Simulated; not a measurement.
# Monolayer MgWBr4O: surface electronic structure

Wanted: the bands by layer, the work function or ionisation potential, and valence spectra of monolayer MgWBr4O.

Calculated with an electronic-structure code; DFT, PBE, plane-wave PAW, default files, scalar-relativistic, in the first sound run; inputs show where later runs differ.

## (1) Starting point

It takes space group Cm (No. 8, monoclinic). The conventional cell has a = 13.962 Å, b = 3.974 Å, c = 10.127 Å, α = 90.00°, β = 133.57°, γ = 90.00°. Nearest to W lie 2 O at 2.03 Å and 4 Br at 2.48 to 2.80 Å. Nearest to Br lie 1 Mg at 2.59 Å and 1 W at 2.62 Å. Nearest to Br lie 2 Mg at 2.70 Å and 1 W at 2.73 Å. Nearest to Br lie 1 W at 2.48 Å. Br has 2 Mg at 2.72 Å and 1 W at 2.80 Å nearest. Mg has 1 O at 2.09 Å and 5 Br at 2.59 to 2.72 Å nearest. Farther neighbours and most contacts between anions are not listed.

## (2) The crystal that the slab is cut from

The crystal itself, as given and without relaxation, is the reference for what the surface changes.

Contents of input.yaml:

```yaml
crystal:
  lattice:
    - [6.9809225121, -1.9869921674, 0.0]
    - [6.9809225121, 1.9869921674, 0.0]
    - [-6.9791891549, 0.0, 7.3376953501]
  atoms:
    - { symbol: W, position: [0.9649435, 0.9649435, 0.987831] }
    - { symbol: Br, position: [0.9167855, 0.9167855, 0.196547] }
    - { symbol: Br, position: [0.060049, 0.060049, 0.825697] }
    - { symbol: Br, position: [0.731714, 0.731714, 0.692182] }
    - { symbol: Br, position: [0.235367, 0.235367, 0.301782] }
    - { symbol: Mg, position: [0.681658, 0.681658, 0.075406] }
    - { symbol: O, position: [0.5042685, 0.5042685, 0.013149] }
kpoints:
  mp_grid: { grid: [6, 6, 4] }
scf:
  occupations: { method: fermi_dirac, width: 0.02 }
  n_extra_bands: 4
hamiltonian:
  xc: pbe
  pseudopotentials: { kind: paw }
output:
  forces: true
  stress: true
```

Started as:

```
dft run input.yaml --threads 2 --pin off --max-ram 4096MiB --backend cpu --events-out ev --progress --plain --runs-dir out
```

Numbers of over 12 decimals in the logs are rounded to 6 here.

Log:

```text
basis.fft_grid_basis auto: the FFT boxes are laid along the combinations [[1, -1, 0], [0, 1, 0], [1, 0, 1]] of the cell's own vectors, 3.974, 7.258 and 7.602 Å long. The dense box has 27×50×54 points. Along the cell's own vectors, as sized, it would have 50×50×72, 2.47 times as many. Of the 2 symmetry operations that the crystal satisfies within crystal.symmetry.tolerance (time reversal apart; of a slab, those that k [...]
scf.n_extra_bands = 4 over 29 filled bands (N_el = 58.0): the run solves 33 bands
Engine: dft, aarch64-unknown-linux-gnu
Pseudopotentials: kind: paw
Pseudopotential: W, paw, valence charge 14, recommended cutoff 420 eV (normal), W.paw
Pseudopotential: Br, paw, valence charge 7, recommended cutoff 420 eV (normal), Br.paw
Pseudopotential: Mg, paw, valence charge 10, recommended cutoff 420 eV (normal), Mg.paw
Pseudopotential: O, paw, valence charge 6, recommended cutoff 420 eV (normal), O.paw
Functional definition: PBE
  parameter kappa = 0.804
  parameter beta = 0.066725
  exchange = pbe_x(kappa = kappa, mu = beta*pi^2/3)
  correlation = pbe_c(beta = beta)
Crystal: 7 atoms, lattice volume = 203.563 Å³
Basis set: ecut = 420 eV, 4005 PW (Γ), FFT grids on a1−a2, a2, a1+a3, exchange–correlation on 54×100×108 points (8 copies of the dense FFT grid, shifted against one another)
Bands: 33, of which v1, the nominal top of the filled ones, is band 29 counted from 1 (28 counted from 0)
Symmetry: 2 space group operations
Space group: Cm (ITA 8), of the structure as read, at distance tolerance 5.9e-5 Å
k-points: 47 of 144 (time reversal used)
Non-local potential: W, projectors of the file, l = 0: 3, l = 1: 2, l = 2: 2, l = 3: 1
Non-local potential: Br, projectors of the file, l = 0: 2, l = 1: 2, l = 2: 2
Non-local potential: Mg, projectors of the file, l = 0: 3, l = 1: 2, l = 2: 1
Non-local potential: O, projectors of the file, l = 0: 2, l = 1: 2, l = 2: 1
PAW form: soft (Blöchl's): semilocal exchange-correlation on the pseudo side does not see the compensation charge
PAW one-centre angular grid: W, 590 points (default); XC on 64 Gauss nodes
PAW one-centre angular grid: Br, 110 points (default); XC on 64 Gauss nodes
PAW one-centre angular grid: Mg, 110 points (default); XC on 64 Gauss nodes
PAW one-centre angular grid: O, 110 points (default); XC on 64 Gauss nodes
Initial density: superposition of atomic densities (neutral atoms: chi_scale 0, normalization atom), corrected by the library's trained network
Initial wavefunctions: pseudopotential atomic-orbital guess
Functional: x = pbe(κ = 0.804, μ = 0.219515), c = pbe(β = 0.066725)
SCF iter   1: F=—  HF=-24013.544426 eV  |F-HF|=—  |Δ(HF+E_count)|=         —  Δρ=8.45e-3  dr2=1.48e-1  ethr=1.77e-3  ⟨swp⟩=8.4  Hψ=7724  notcnv=0
preconditioner: auto → LDOS  [metal: Δε(μ)=0.008 eV  Ē_g=7.741 eV  σ=0.020 eV  W_gap=0.09  n_scr=44 (ndim 8)  ℏωp=16.5 eV  f_vac=0.154  D(μ)=9.80/eV (n_scr^D=84)  β→1.0]
SCF iter   2: F=—  HF=-24013.544096 eV  |F-HF|=—  |Δ(HF+E_count)|=   3.30e-4  Δρ=1.13e-2  dr2=1.53e-1  ethr=2.56e-4  ⟨swp⟩=3.1  Hψ=3596  notcnv=0
SCF iter   3: F=—  HF=-24013.522532 eV  |F-HF|=—  |Δ(HF+E_count)|=   2.16e-2  Δρ=1.86e-3  dr2=1.36e-2  ethr=2.56e-4  ⟨swp⟩=2.5  Hψ=1732  notcnv=0
SCF iter   4: F=—  HF=-24013.521814 eV  |F-HF|=—  |Δ(HF+E_count)|=   7.18e-4  Δρ=1.16e-3  dr2=6.45e-3  ethr=2.34e-5  ⟨swp⟩=2.0  Hψ=2251  notcnv=0
SCF iter   5: F=—  HF=-24013.521420 eV  |F-HF|=—  |Δ(HF+E_count)|=   3.94e-4  Δρ=9.31e-4  dr2=3.93e-3  ethr=1.11e-5  ⟨swp⟩=1.0  Hψ=1552  notcnv=0
SCF iter   6: F=—  HF=-24013.520988 eV  |F-HF|=—  |Δ(HF+E_count)|=   4.32e-4  Δρ=6.13e-4  dr2=1.32e-3  ethr=6.78e-6  ⟨swp⟩=2.0  Hψ=2257  notcnv=0
SCF iter   7: F=—  HF=-24013.520802 eV  |F-HF|=—  |Δ(HF+E_count)|=   1.86e-4  Δρ=2.78e-4  dr2=2.67e-4  ethr=2.27e-6  ⟨swp⟩=2.0  Hψ=2296  notcnv=0
SCF iter   8: F=—  HF=-24013.520793 eV  |F-HF|=—  |Δ(HF+E_count)|=   9.60e-6  Δρ=1.26e-4  dr2=6.84e-5  ethr=4.61e-7  ⟨swp⟩=2.0  Hψ=2310  notcnv=0
SCF iter   9: F=—  HF=-24013.520635 eV  |F-HF|=—  |Δ(HF+E_count)|=   1.58e-4  Δρ=6.08e-5  dr2=1.73e-5  ethr=1.18e-7  ⟨swp⟩=2.5  Hψ=2466  notcnv=0
SCF iter  10: F=—  HF=-24013.520631 eV  |F-HF|=—  |Δ(HF+E_count)|=   3.93e-6  Δρ=3.36e-5  dr2=4.80e-6  ethr=2.98e-8  ⟨swp⟩=2.1  Hψ=1978  notcnv=0
SCF iter  11: F=—  HF=-24013.520630 eV  |F-HF|=—  |Δ(HF+E_count)|=   7.60e-7  Δρ=1.38e-5  dr2=7.43e-7  ethr=8.27e-9  ⟨swp⟩=2.0  Hψ=2376  notcnv=0
SCF iter  12: F=-24013.520630 eV  HF=-24013.520630 eV  |F-HF|=3.79e-8  |Δ(HF+E_count)|=   1.45e-7  Δρ=4.32e-6  dr2=6.51e-8  ethr=1.72e-10  ⟨swp⟩=4.0  Hψ=7399  notcnv=0
SCF 1 converged in 12 iterations: F = -24013.520630 eV  dr2 = 6.51e-8
  greatest PAW one-centre occupation: 1.000 electrons in one spin orbital (limit 2), on the Mg atom at site 5 (counted from 0), in its partial waves of l = 0
SCF converged after 12 iterations
Free energy (F): -24013.520630 eV
Harris-Foulkes:  -24013.520630 eV  (|F-HF|=3.79e-8)
Internal energy: -24013.508702 eV  (E = F + TS)
E sigma→0 (E₀):  -24013.514666 eV
Entropy (-TS):   -0.011928 eV (-1.704 meV/atom)
Fermi energy:    4.298557 eV
--- Per-component energies (eV) ---
  E_band       = -840.894305
  E_kinetic    = 1225.650258
  E_local      = -6336.232437  (includes V_loc(G=0)·N_el)
  E_nonlocal   = 425.307707
  E_hartree    = 2428.735039
  E_xc         = -1422.117467
  E_vxc        = -777.181640  (∫ρ·V_xc dr)
  E_paw        = -17999.917990  (= ΣΔE_a)
  E_vpaw       = -235.910543  (= ΣTr[D̂ρ^β])
  E_aug_tail   = 0.002375  (compensation charges beyond the density's cutoff)
  E_ewald      = -2334.936188
  E_smearing   = -0.011928  (= −TS)
  E_closure    = -0.000000  (closes the sum)
  Σ components = -24013.520630   (vs F -24013.520630, Δ=0.00e0)
--- Forces (eV/Å), atoms counted from 1 ---
  atom   1  W      0.67732701    -0.00000000     0.07303364
  atom   2  Br     0.57583276     0.00000000    -0.38636548
  atom   3  Br    -0.24988415     0.00000000    -0.05458488
  atom   4  Br     0.26217250    -0.00000000     0.66890679
  atom   5  Br    -0.14269500     0.00000000    -0.17136486
  atom   6  Mg     0.10992771    -0.00000000     0.04987089
  atom   7  O     -1.23270240     0.00000000    -0.17965938
  max |Σ_I F_I| component: 1.63e-4 eV/Å
--- Stress (GPa, compression-positive) ---
       -1.688740       0.000000       0.098787
        0.000000      -5.697721       0.000000
        0.098787       0.000000      -1.718670
  P = ⅓ Tr σ = -3.0350 GPa (-30.350 kbar)
```

Elapsed: 16 s, on 2 threads of Arm Neoverse V2, shared host; peak memory 0.54 GiB.

Numbers from this step:

```yaml
free_energy: -24013.5206 eV
energy_at_zero_smearing: -24013.5147 eV
smearing_term_ts: 0.01193 eV
fermi_energy: 4.299 eV
symmetry_operations: 2
pressure: -3.035 GPa
```

The largest force, 1.25 eV/Å, shows that the atoms would still move at this level, mesh and basis. At -3.0 GPa the cell is away from the equilibrium volume of this level: left free, it would shrink.

(Continued in part 2 of 5.)

[Logs are printed without paths, hosts, clocks, repeated set-up lines and the standing remarks that a program may print on its own settings, such as how far it seeks lower states.]

[Hosts, paths, dates, database ids (printed as entryN), source tags and the programs' standing remarks are cut or masked in the printed files.]

[Maps of the electrostatic potential energy from the program leave out the sawtooth potential of an applied field or a dipole correction, so their vacuum need not be flat; work functions include it.]
